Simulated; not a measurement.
# Mn_B in BP (F-43m), charge +1

Wanted: the geometry of Mn_B at charge +1 in BP (F-43m), and the states that it brings. We take a cell of 54 host atoms with 1 B taken out and 1 Mn put in.

Program: an electronic-structure code. Level of theory: plane-wave PAW DFT, r2SCAN; relaxation and single points of a defect supercell at fixed charge in a uniform background. Results are calculated unless marked as measured.

### 1. The structure

The cell holds 54 atoms: 26 B, 27 P and 1 Mn. Cell: a = 9.623 Å, b = 9.623 Å, c = 9.623 Å, α = 60.0°, β = 60.0°, γ = 60.0°. It derives from BP (space group F-43m). Nearest the centre at fractional (0.667, 0.333, 0.667): Mn47 at 0.00 Å, P22 at 1.96 Å, P40 at 1.96 Å, P24 at 1.96 Å, P28 at 1.96 Å, B41 at 3.21 Å, B35 at 3.21 Å, B29 at 3.21 Å. The cell carries charge +1.

Screening for the image-charge correction: ε∞ = 9.31, ε0 = 9.42, computed on the host (DFPT, PBEsol, on the r2SCAN cell), and a cell off the functional's own equilibrium shifts the ionic part.

The cell's shortest repeat is 9.6 Å.

The total moment is held at 3 μB.

### 2. Relaxation, r2SCAN

Random displacements of about 0.05 Å break the site symmetry at the start, so that the relaxation can reach a distorted minimum if there is one. Forces are taken on a 2×2×2 shifted mesh. The cell holds 1 electron fewer than the neutral one, with a uniform background that keeps it neutral on the whole. The moment is locked at 3 μB to get this spin state; other moments, where tried, are runs of their own.

File qp1_M3.relax/input.yaml:

```yaml
crystal:
  lattice:
    - [0.0, 6.80455623, 6.80455623]
    - [6.80455623, 0.0, 6.80455623]
    - [6.80455623, 6.80455623, 0.0]
  atoms:
    - { symbol: B, position: [0.0, 0.0, 0.0] }
    - { symbol: P, position: [0.25, 0.25, 0.25] }
    - { symbol: B, position: [0.0, 0.0, 0.33333333] }
    - { symbol: P, position: [0.25, 0.25, 0.58333333] }
    - { symbol: B, position: [0.0, 0.0, 0.66666667] }
    - { symbol: P, position: [0.25, 0.25, 0.91666667] }
    - { symbol: B, position: [0.0, 0.33333333, 0.0] }
    - { symbol: P, position: [0.25, 0.58333333, 0.25] }
    - { symbol: B, position: [0.0, 0.33333333, 0.33333333] }
    - { symbol: P, position: [0.25, 0.58333333, 0.58333333] }
    - { symbol: B, position: [0.0, 0.33333333, 0.66666667] }
    - { symbol: P, position: [0.25, 0.58333333, 0.91666667] }
    - { symbol: B, position: [0.0, 0.66666667, 0.0] }
    - { symbol: P, position: [0.25, 0.91666667, 0.25] }
    - { symbol: B, position: [0.0, 0.66666667, 0.33333333] }
    - { symbol: P, position: [0.25, 0.91666667, 0.58333333] }
    - { symbol: B, position: [0.0, 0.66666667, 0.66666667] }
    - { symbol: P, position: [0.25, 0.91666667, 0.91666667] }
    - { symbol: B, position: [0.33333333, 0.0, 0.0] }
    - { symbol: P, position: [0.58333333, 0.25, 0.25] }
    - { symbol: B, position: [0.33333333, 0.0, 0.33333333] }
    - { symbol: P, position: [0.58333333, 0.25, 0.58333333] }
    - { symbol: B, position: [0.33333333, 0.0, 0.66666667] }
    - { symbol: P, position: [0.58333333, 0.25, 0.91666667] }
    - { symbol: B, position: [0.33333333, 0.33333333, 0.0] }
    - { symbol: P, position: [0.58333333, 0.58333333, 0.25] }
    - { symbol: B, position: [0.33333333, 0.33333333, 0.33333333] }
    - { symbol: P, position: [0.58333333, 0.58333333, 0.58333333] }
    - { symbol: B, position: [0.33333333, 0.33333333, 0.66666667] }
    - { symbol: P, position: [0.58333333, 0.58333333, 0.91666667] }
    - { symbol: B, position: [0.33333333, 0.66666667, 0.0] }
    - { symbol: P, position: [0.58333333, 0.91666667, 0.25] }
    - { symbol: B, position: [0.33333333, 0.66666667, 0.33333333] }
    - { symbol: P, position: [0.58333333, 0.91666667, 0.58333333] }
    - { symbol: B, position: [0.33333333, 0.66666667, 0.66666667] }
    - { symbol: P, position: [0.58333333, 0.91666667, 0.91666667] }
    - { symbol: B, position: [0.66666667, 0.0, 0.0] }
    - { symbol: P, position: [0.91666667, 0.25, 0.25] }
    - { symbol: B, position: [0.66666667, 0.0, 0.33333333] }
    - { symbol: P, position: [0.91666667, 0.25, 0.58333333] }
    - { symbol: B, position: [0.66666667, 0.0, 0.66666667] }
    - { symbol: P, position: [0.91666667, 0.25, 0.91666667] }
    - { symbol: B, position: [0.66666667, 0.33333333, 0.0] }
    - { symbol: P, position: [0.91666667, 0.58333333, 0.25] }
    - { symbol: B, position: [0.66666667, 0.33333333, 0.33333333] }
    - { symbol: P, position: [0.91666667, 0.58333333, 0.58333333] }
    - { symbol: Mn, position: [0.66666667, 0.33333333, 0.66666667], spin: 3.0 }
    - { symbol: P, position: [0.91666667, 0.58333333, 0.91666667] }
    - { symbol: B, position: [0.66666667, 0.66666667, 0.0] }
    - { symbol: P, position: [0.91666667, 0.91666667, 0.25] }
    - { symbol: B, position: [0.66666667, 0.66666667, 0.33333333] }
    - { symbol: P, position: [0.91666667, 0.91666667, 0.58333333] }
    - { symbol: B, position: [0.66666667, 0.66666667, 0.66666667] }
    - { symbol: P, position: [0.91666667, 0.91666667, 0.91666667] }
  host:
    repeats: [3, 3, 3]
    atoms:
      - { symbol: B, position: [0.0, 0.0, 0.0] }
      - { symbol: P, position: [0.75, 0.75, 0.75] }
total_charge: 1
basis:
  ecutwfc: 500
  xc_grid: 2
hamiltonian:
  xc: r2scan
  pseudopotentials: { kind: paw, paw: { folder: soft_1 } }
kpoints:
  mp_grid: { grid: [2, 2, 2], shift: [0.5, 0.5, 0.5] }
magnetization:
  spin_polarized: true
  initial_magnetization: 3
  spin_locking: { lock_magnetization: hard }
scf:
  occupations: { method: fixed }
  max_iter: 80
output:
  forces: true
  charged_corrections:
    epsilon: 9.31
    static_epsilon: 9.42
    defect_position: [0.666667, 0.333333, 0.666667]
relax:
  f_tol: 0.02
  max_steps: 80
  random_displacement: { amplitude: 0.05, seed: 1785 }
checkpoint:
  write: "../qp1_M3.relax.run"
  compress: false
  write_wavefunctions: true
  write_every: 100000
```

On the command line:

```bash
$ dft run input.yaml --threads 4 --pin off --max-ram 7536MiB --backend cpu --events-out ev --progress --plain --runs-dir out
```

Numbers of over 12 decimals in the logs are rounded to 6 here.

What it wrote:

```text
[... repeated set-up lines and file paths are left out, and long positions are rounded to six places ...]
Warning: This run holds its total moment fixed (magnetization.spin_locking.lock_magnetization: hard) and mixes its density by anderson or broyden (scf.mixing.algorithm, typed or taken by auto). [...]
Engine: dft, aarch64-unknown-linux-gnu
Pseudopotentials: kind: paw
Pseudopotential: B, paw, valence charge 3, recommended cutoff 500 eV (meta_gga), soft_1/B.paw
Pseudopotential: P, paw, valence charge 5, recommended cutoff 500 eV (meta_gga), soft_1/P.paw
Pseudopotential: Mn, paw, valence charge 15, recommended cutoff 500 eV (meta_gga), soft_1/Mn.paw
Functional definition: r2SCAN
  parameter k0 = 0.174
  parameter k1 = 0.065
  parameter a1 = 4.9479
  exchange = r2scan_x(k0 = k0, k1 = k1, a1 = a1)
  correlation = r2scan_c
Crystal: 54 atoms, lattice volume = 630.129 Å³
Basis set: ecut = 500 eV, 16049 PW (Γ), exchange–correlation on 144×144×144 points (8 copies of the dense FFT grid, shifted against one another)
Bands: 169, of which v1, the nominal top of the filled ones, is band 114 counted from 1 (113 counted from 0)
Symmetry: 1 space group operations
k-points: 4 of 8 (time reversal used)
Non-local potential: B, projectors of the file, l = 0: 2, l = 1: 2, l = 2: 1
Non-local potential: P, projectors of the file, l = 0: 2, l = 1: 2, l = 2: 1
Non-local potential: Mn, projectors of the file, l = 0: 3, l = 1: 2, l = 2: 3, l = 3: 1
PAW form: soft (Blöchl's): semilocal exchange-correlation on the pseudo side does not see the compensation charge
PAW frozen core: B, regenerated for the run's functional (the file was generated under x = pbe(κ = 0.804, μ = 0.219515), c = pbe(β = 0.066725))
PAW frozen core: P, regenerated for the run's functional (the file was generated under x = pbe(κ = 0.804, μ = 0.219515), c = pbe(β = 0.066725))
PAW frozen core: Mn, regenerated for the run's functional (the file was generated under x = pbe(κ = 0.804, μ = 0.219515), c = pbe(β = 0.066725))
PAW one-centre angular grid: B, 302 points (default); XC on 223 of its mesh's 2233 points in the sphere
PAW one-centre angular grid: P, 302 points (default); XC on 160 Gauss nodes
PAW one-centre angular grid: Mn, 590 points (default); XC on 160 Gauss nodes
Initial density: superposition of atomic densities (chi_scale 0.1, normalization cell, long waves kept (reshape's long-wave potential 0.16 eV rms))
Starting moments: Σ|m| = 3 μB on 1 of 54 sites
Initial wavefunctions: pseudopotential atomic-orbital guess
Functional: x = r2scan, c = r2scan; τ floored in thin density (d = 2e-4 eV/Å³)
SCF iter   1: F=—  HF=-28525.893406 eV  |F-HF|=—  |Δ(HF+E_count)|=         —  Δρ=1.05e-1 (↑5.17e-2 ↓1.05e-1)  dr2=2.26e2  dr2_τ=1.78e0  dr2_m=6.14e0  M=3.000 μB ∫|m|=3.000 μB  β_m=1.20  ethr=3.10e-3  ⟨swp⟩=5.0  Hψ=5039  notcnv=0  defer=409
preconditioner: auto → Resta (q_TF=auto, 2.301 Å⁻¹)  ε∞=4.6  [insulator: Δε(μ)=0.052 eV  Ē_g=11.473 eV  n_scr=136 (ndim 8)  ℏωp=21.9 eV  f_vac=0.000  ε∞_Penn≈4.6]
spin=Collinear: Resta preconditioning applied to the charge; magnetization (m = ρ↑ − ρ↓) channel mixes plain (no charge-response kernel on spin).
SCF iter   2: F=—  HF=-28511.189390 eV  |F-HF|=—  |Δ(HF+E_count)|=    1.47e1  Δρ=7.43e-2 (↑5.53e-2 ↓7.43e-2)  dr2=1.11e2  dr2_τ=8.70e-1  dr2_m=8.47e-1  M=3.000 μB ∫|m|=3.022 μB  β_m=1.20  ethr=3.10e-3  ⟨swp⟩=5.8  Hψ=3200  notcnv=0  defer=427  κ⁻¹=1.0e0(r=1)
SCF iter   3: F=—  HF=-28502.696391 eV  |F-HF|=—  |Δ(HF+E_count)|=    8.49e0  Δρ=2.89e-2 (↑2.81e-2 ↓2.89e-2)  dr2=1.59e1  dr2_τ=6.09e-2  dr2_m=1.14e0  M=3.000 μB ∫|m|=3.132 μB  β_m=1.20  ethr=3.10e-3  ⟨swp⟩=3.9  Hψ=2416  notcnv=0  defer=420  κ⁻¹=1.1e-2(r=2)
SCF iter   4: F=—  HF=-28500.611049 eV  |F-HF|=—  |Δ(HF+E_count)|=    2.09e0  Δρ=1.60e-2 (↑1.56e-2 ↓1.60e-2)  dr2=4.89e0  dr2_τ=2.09e-2  dr2_m=2.91e-1  M=3.000 μB ∫|m|=3.372 μB  β_m=1.20  ethr=3.10e-3  ⟨swp⟩=2.8  Hψ=2126  notcnv=0  defer=424  κ⁻¹=9.2e-3(r=3)
SCF iter   5: F=—  HF=-28500.640755 eV  |F-HF|=—  |Δ(HF+E_count)|=   2.97e-2  Δρ=9.30e-3 (↑7.31e-3 ↓9.30e-3)  dr2=8.58e-1  dr2_τ=8.26e-3  dr2_m=2.05e-1  M=3.000 μB ∫|m|=3.429 μB  β_m=1.20  ethr=2.15e-3  ⟨swp⟩=3.4  Hψ=2122  notcnv=0  defer=428  κ⁻¹=6.7e-4(r=4)
SCF iter   6: F=—  HF=-28501.114024 eV  |F-HF|=—  |Δ(HF+E_count)|=   4.73e-1  Δρ=5.78e-3 (↑2.56e-3 ↓5.78e-3)  dr2=4.18e-1  dr2_τ=1.32e-3  dr2_m=3.97e-2  M=3.000 μB ∫|m|=3.329 μB  β_m=1.20  ethr=3.78e-4  ⟨swp⟩=3.4  Hψ=1902  notcnv=0  defer=428  κ⁻¹=8.0e-5(r=5)
SCF iter   7: F=—  HF=-28501.116417 eV  |F-HF|=—  |Δ(HF+E_count)|=   2.39e-3  Δρ=1.21e-3 (↑1.19e-3 ↓1.21e-3)  dr2=2.90e-2  dr2_τ=3.19e-4  dr2_m=6.73e-4  M=3.000 μB ∫|m|=3.353 μB  β_m=1.20  ethr=1.84e-4  ⟨swp⟩=2.5  Hψ=2063  notcnv=0  defer=428  κ⁻¹=4.1e-5(r=6)
SCF iter   8: F=—  HF=-28501.122758 eV  |F-HF|=—  |Δ(HF+E_count)|=   6.34e-3  Δρ=5.60e-4 (↑5.32e-4 ↓5.60e-4)  dr2=4.14e-3  dr2_τ=1.16e-4  dr2_m=1.43e-4  M=3.000 μB ∫|m|=3.366 μB  β_m=1.20  ethr=1.28e-5  ⟨swp⟩=3.4  Hψ=2121  notcnv=0  defer=428  κ⁻¹=3.4e-6(r=7)
SCF iter   9: F=—  HF=-28501.124019 eV  |F-HF|=—  |Δ(HF+E_count)|=   1.26e-3  Δρ=4.05e-4 (↑3.05e-4 ↓4.05e-4)  dr2=1.51e-3  dr2_τ=3.77e-5  dr2_m=1.23e-4  M=3.000 μB ∫|m|=3.374 μB  β_m=1.20  ethr=1.83e-6  ⟨swp⟩=2.5  Hψ=1685  notcnv=0  defer=428  κ⁻¹=8.3e-7(r=8)
SCF iter  10: F=—  HF=-28501.125137 eV  |F-HF|=—  |Δ(HF+E_count)|=   1.12e-3  Δρ=1.05e-4 (↑1.05e-4 ↓9.08e-5)  dr2=1.32e-4  dr2_τ=1.89e-6  dr2_m=1.44e-5  M=3.000 μB ∫|m|=3.374 μB  β_m=1.20  ethr=6.66e-7  ⟨swp⟩=2.0  Hψ=1878  notcnv=0  defer=428  κ⁻¹=4.9e-7(r=8)
SCF iter  11: F=—  HF=-28501.125191 eV  |F-HF|=—  |Δ(HF+E_count)|=   5.35e-5  Δρ=5.97e-5 (↑5.97e-5 ↓3.57e-5)  dr2=3.44e-5  dr2_τ=2.62e-7  dr2_m=4.33e-6  M=3.000 μB ∫|m|=3.372 μB  β_m=1.20  ethr=5.80e-8  ⟨swp⟩=2.0  Hψ=1862  notcnv=0  defer=428  κ⁻¹=2.4e-6(r=8)
SCF iter  12: F=-28501.125198 eV  HF=-28501.125197 eV  |F-HF|=5.84e-7  |Δ(HF+E_count)|=   6.29e-6  Δρ=1.12e-5 (↑1.12e-5 ↓9.61e-6)  dr2=1.46e-6  dr2_τ=6.03e-8  dr2_m=1.60e-7  M=3.000 μB ∫|m|=3.373 μB  ethr=4.41e-9  ⟨swp⟩=4.5  Hψ=3662  notcnv=0
SCF 1 converged in 12 iterations: F = -28501.125198 eV  dr2 = 1.46e-6
  greatest PAW one-centre occupation: 1.001 electrons in one spin orbital (limit 2), on the Mn atom at site 46 (counted from 0), in its partial waves of l = 1
relax step   1: F+E_penalty+E_count = -28501.12519773 eV  Δ(F+E_penalty+E_count) = +0.000e0 eV  max|allowed force component| = 4.322e0 eV/Å  Δτ_max = 0.0000 Å  (12 SCF iters, dr2 threshold 1.00e-5 eV, accepted)
[... the SCF cycles and remarks between the steps are left out from here to the last step ...]
[...]
SCF iter   2: F=—  HF=-28504.527242 eV  |F-HF|=—  |Δ(HF+E_count)|=   3.03e-5  Δρ=5.62e-5 (↑5.62e-5 ↓5.14e-5)  dr2=6.38e-5  dr2_τ=2.35e-7  dr2_m=1.84e-7  M=3.000 μB ∫|m|=3.892 μB  β_m=1.20  ethr=7.62e-8  ⟨swp⟩=2.0  Hψ=2324  notcnv=0  defer=428  κ⁻¹=1.0e0(r=1)
SCF iter   3: F=—  HF=-28504.527018 eV  |F-HF|=—  |Δ(HF+E_count)|=   2.24e-4  Δρ=3.59e-5 (↑3.37e-5 ↓3.59e-5)  dr2=3.38e-5  dr2_τ=7.45e-8  dr2_m=5.57e-8  M=3.000 μB ∫|m|=3.893 μB  β_m=1.20  ethr=2.81e-8  ⟨swp⟩=2.0  Hψ=1859  notcnv=0  defer=426  κ⁻¹=1.8e-1(r=2)
SCF iter   4: F=—  HF=-28504.527021 eV  |F-HF|=—  |Δ(HF+E_count)|=   3.43e-6  Δρ=1.94e-5 (↑1.94e-5 ↓1.46e-5)  dr2=4.61e-6  dr2_τ=2.11e-8  dr2_m=2.34e-7  M=3.000 μB ∫|m|=3.893 μB  β_m=1.20  ethr=1.49e-8  ⟨swp⟩=2.0  Hψ=1860  notcnv=0  defer=426  κ⁻¹=5.4e-2(r=3)
SCF iter   5: F=—  HF=-28504.527023 eV  |F-HF|=—  |Δ(HF+E_count)|=   1.65e-6  Δρ=7.06e-6 (↑7.06e-6 ↓6.87e-6)  dr2=1.27e-6  dr2_τ=3.60e-9  dr2_m=1.16e-8  M=3.000 μB ∫|m|=3.894 μB  β_m=1.20  ethr=2.03e-9  ⟨swp⟩=2.0  Hψ=1863  notcnv=0  defer=427  κ⁻¹=2.2e-3(r=4)
SCF iter   6: F=—  HF=-28504.527024 eV  |F-HF|=—  |Δ(HF+E_count)|=   1.43e-6  Δρ=2.73e-6 (↑2.73e-6 ↓2.61e-6)  dr2=1.00e-7  dr2_τ=1.05e-9  dr2_m=1.57e-8  M=3.000 μB ∫|m|=3.895 μB  β_m=1.20  ethr=5.58e-10  ⟨swp⟩=2.0  Hψ=1863  notcnv=0  defer=428  κ⁻¹=5.3e-4(r=5)
SCF iter   7: F=-28504.527025 eV  HF=-28504.527024 eV  |F-HF|=9.94e-8  |Δ(HF+E_count)|=   2.12e-7  Δρ=1.32e-6 (↑1.22e-6 ↓1.32e-6)  dr2=2.79e-8  dr2_τ=1.56e-10  dr2_m=2.07e-9  M=3.000 μB ∫|m|=3.895 μB  ethr=4.41e-11  ⟨swp⟩=4.9  Hψ=3554  notcnv=0
SCF 5 converged in 7 iterations: F = -28504.527025 eV  dr2 = 2.79e-8
relax step   5: F+E_penalty+E_count = -28504.52702452 eV  Δ(F+E_penalty+E_count) = -2.224e-4 eV  max|allowed force component| = 7.236e-3 eV/Å  Δτ_max = 0.0023 Å  (7 SCF iters, accepted)
NSCF: frozen V_eff on 4 k-points
the band table was solved once a step of the walk had ended and its energy, with any forces and stress, was formed, with the checks that follow a solve (8141 applications of the Hamiltonian). They found nothing against the state; [...]
iter 1 solved again at ethr=1.23e-11 eV; its pass at ethr=3.10e-3 eV (dr2=2.80e-8 eV) is discarded
SCF iter   1: F=—  HF=-28504.527024 eV  |F-HF|=—  |Δ(HF+E_count)|=         —  Δρ=1.32e-6 (↑1.22e-6 ↓1.32e-6)  dr2=2.80e-8  dr2_τ=1.56e-10  dr2_m=2.05e-9  M=3.000 μB ∫|m|=3.895 μB  β_m=1.20  ethr=1.23e-11  ⟨swp⟩=1.0  Hψ=3776  notcnv=0
SCF iter   2: F=-28504.527025 eV  HF=-28504.527024 eV  |F-HF|=7.00e-8  |Δ(HF+E_count)|=   3.92e-8  Δρ=9.87e-7 (↑9.87e-7 ↓9.74e-7)  dr2=1.56e-8  dr2_τ=9.37e-11  dr2_m=1.34e-9  M=3.000 μB ∫|m|=3.895 μB  ethr=1.23e-11  ⟨swp⟩=3.0  Hψ=3200  notcnv=0
SCF 6 converged in 2 iterations: F = -28504.527025 eV  dr2 = 1.56e-8
NSCF: frozen V_eff on 4 k-points
the band table was solved once a step of the walk had ended and its energy, with any forces and stress, was formed, with the checks that follow a solve (4991 applications of the Hamiltonian). They found nothing against the state; [...]
SCF converged after 2 iterations
Stability not checked: this state was not tested for a lower state beside it, because the mixer in use, unlike msr1, does not test its closes by its own steps (another_mixer; see scf.mixing.algorithm and scf.lower_state_search)
Magnetization: 3.0000 μB (115.0000 up, 112.0000 down)
Absolute magnetization: 3.9023 μB (∫|ρ↑−ρ↓|, with the PAW one-centre terms)
Spin contamination: 0.3547 ħ² per cell (⟨S²⟩ above its minimum at these occupations)
Per-site moments (μB) at R_I (Å): [(-0.000213004, 0.808088), (-0.00471414, 0.804224), (-6.488911194554999e-5, 0.808210), [... 51 left out ...]
Free energy (F): -28504.527025 eV
Harris-Foulkes:  -28504.527024 eV  (|F-HF|=7.00e-8)
Internal energy: -28504.527025 eV  (E = F + TS)
E sigma→0 (E₀):  -28504.527025 eV
Fermi energy:    9.969687 (↑ 9.969687, ↓ 9.094644) eV
--- Per-component energies (eV) ---
  E_band       = 205.920172
  E_kinetic    = 3526.569193
  E_local      = -4977.194482  (includes V_loc(G=0)·N_el)
  E_nonlocal   = 1505.658472
  E_hartree    = 1849.981251
  E_xc         = -2807.215480
  E_vxc        = -3047.417207  (∫ρ·V_xc dr)
  E_paw        = -18693.041074  (= ΣΔE_a)
  E_vpaw       = -643.956162  (= ΣTr[D̂ρ^β])
  E_aug_tail   = 0.000084  (compensation charges beyond the density's cutoff)
  E_vtau       = 142.296959  (kinetic-family band-sum trace: ∫τ·v_τ [+ j·A + Jᵃ·Aᵃ] dr)
  E_ewald      = -8906.069707
  E_core_change = -3.215281  (= ΣΔE_core)
  E_smearing   = -0.000000  (= −TS)
  E_closure    = 0.000000  (closes the sum)
  E_deformation_potential = 16.566252  (in the stress; not in F)
  Σ components = -28504.527025   (vs F -28504.527025, Δ=0.00e0)
--- Forces (eV/Å), atoms counted from 1 ---
  atom   1  B      0.00018964    -0.00006152     0.00039530
  atom   2  P     -0.00030836    -0.00719097     0.00092640
  [... 19 atoms left out ...]
  atom  22  P      0.00050529    -0.00092509     0.00216416
  [... 1 atom left out ...]
  atom  24  P     -0.00043279    -0.00203407     0.00314867
  atom  25  B      0.00136090     0.00050129    -0.00157528
  [... 2 atoms left out ...]
  atom  28  P     -0.00256966     0.00080698    -0.00023877
  atom  29  B      0.00027901    -0.00042142    -0.00014096
  [... 5 atoms left out ...]
  atom  35  B      0.00129163    -0.00148896    -0.00001517
  [... 4 atoms left out ...]
  atom  40  P      0.00103758    -0.00180967     0.00043639
  atom  41  B     -0.00028118    -0.00013214    -0.00052695
  [... 3 atoms left out ...]
  atom  45  B      0.00002815     0.00013203    -0.00115234
  [... 1 atom left out ...]
  atom  47  Mn     0.00114056     0.00325612    -0.00043789
  [... 7 atoms left out ...]
  max |Σ_I F_I| component: 2.45e-3 eV/Å
--- Charged-cell corrections in eV (Makov–Payne, q = +1.000 e, ε = 9.420) ---
  F (periodic)     = -28504.527025  (uncorrected; the corrections below are reported, never added to it)
  E_corr1          = +0.257494  (monopole, q²α_M/2εL)
  F Makov-Payne    = -28504.269530  (F + E_corr1; no measured alignment; for a localised charge, not one spread in a band: unchecked)
  no potential alignment in this run, which stands beside a crystal: run the host's input off dft write-host-input, and read the two finished runs by dft place-levels (neither reads a slab, a wire or a sheet, whose cell leaves a vacuum)
--- Band table (eV; the first three rows and the last of 8) ---
  k-point 0 ↑: bands = ["-74.7152", "-42.2641", "-42.2409", "-42.2404", [... 161 left out ...] "15.8495", "15.8496", "15.9300", "16.1353"]
  k-point 1 ↑: bands = ["-74.7152", "-42.2641", "-42.2409", "-42.2404", [... 161 left out ...] "15.7597", "15.9114", "15.9143", "16.1036"]
  [... further k-points left out ...]
--- Relaxed structure (5 steps of the walk, 5 accepted, 0 SCFs on fresh bases) ---
  F+E_penalty+E_count = -28504.52702452 eV   max|allowed force component| = 7.236e-3 eV/Å
  atoms:
    - { symbol: B, position: [-0.000621, -0.000191, 0.000216] }
    - { symbol: P, position: [0.249475, 0.249765, 0.250316] }
    [... 19 atoms left out ...]
    - { symbol: P, position: [0.573843, 0.241335, 0.574699] }
    [... 1 atom left out ...]
    - { symbol: P, position: [0.572606, 0.240098, 0.945403] }
    - { symbol: B, position: [0.328155, 0.334410, 0.002209] }
    [... 2 atoms left out ...]
    - { symbol: P, position: [0.572563, 0.612158, 0.573434] }
    - { symbol: B, position: [0.328821, 0.334396, 0.667730] }
    [... 5 atoms left out ...]
    - { symbol: B, position: [0.328131, 0.668901, 0.667746] }
    [... 4 atoms left out ...]
    - { symbol: P, position: [0.944549, 0.240096, 0.573458] }
    - { symbol: B, position: [0.666897, -0.003671, 0.667735] }
    [... 3 atoms left out ...]
    - { symbol: B, position: [0.666892, 0.334398, 0.329665] }
    [... 1 atom left out ...]
    - { symbol: Mn, position: [0.666749, 0.334381, 0.667588] }
    [... 7 atoms left out ...]
```

Run time: 6.6 min. Hardware: 4 threads of Arm Neoverse V1, shared host; peak memory 3.7 GiB; 26 min of CPU time.

The steps of the relaxation:

```csv
step,energy less that of the first step (eV),largest force component (eV/Å)
1,0.0000,4.3217
2,-3.0229,0.8983
3,-3.3957,0.1306
4,-3.4016,0.0326
5,-3.4018,0.0072
```

The atoms that moved most (Å, from the sites as typed, ahead of the random displacement, the mean shift of all atoms taken out):

```csv
atom,dx,dy,dz,length
P28,0.128,-0.136,0.128,0.226
P24,0.127,0.127,-0.135,0.225
P40,-0.135,0.127,0.127,0.225
P22,-0.119,-0.118,-0.119,0.205
B35,0.022,-0.023,-0.015,0.035
B5,-0.023,0.022,-0.015,0.035
B51,-0.015,-0.023,0.022,0.035
B9,-0.023,-0.015,0.022,0.035
```

The largest force component ends at 0.0072 eV/Å, within the tolerance of 0.02 eV/Å. The energy fell by 3.40 eV, counted from the randomly displaced start.

Neighbours of Mn47 at the end:

```csv
atom,distance (Å)
P28,2.183
P40,2.183
P24,2.183
P22,2.191
B53,3.221
B11,3.222
B43,3.222
B51,3.239
B35,3.239
B25,3.239
B9,3.239
B37,3.240
B5,3.240
B45,3.251
B29,3.251
B41,3.252
```

(Part 1 of 2 ends here.)

[Logs are printed without paths, hosts, clocks, repeated set-up lines and the standing remarks that a program may print on its own settings, such as how far it seeks lower states.]

[Hosts, paths, dates, database ids (printed as entryN), source tags and the programs' standing remarks are cut or masked in the printed files.]

[A defect's name tells the site on which it was built; relaxed atoms can leave that site.]

[For some hosts the program warned that the k-mesh of the response run may be too coarse for force constants and the static dielectric constant; such warnings are not shown here.]
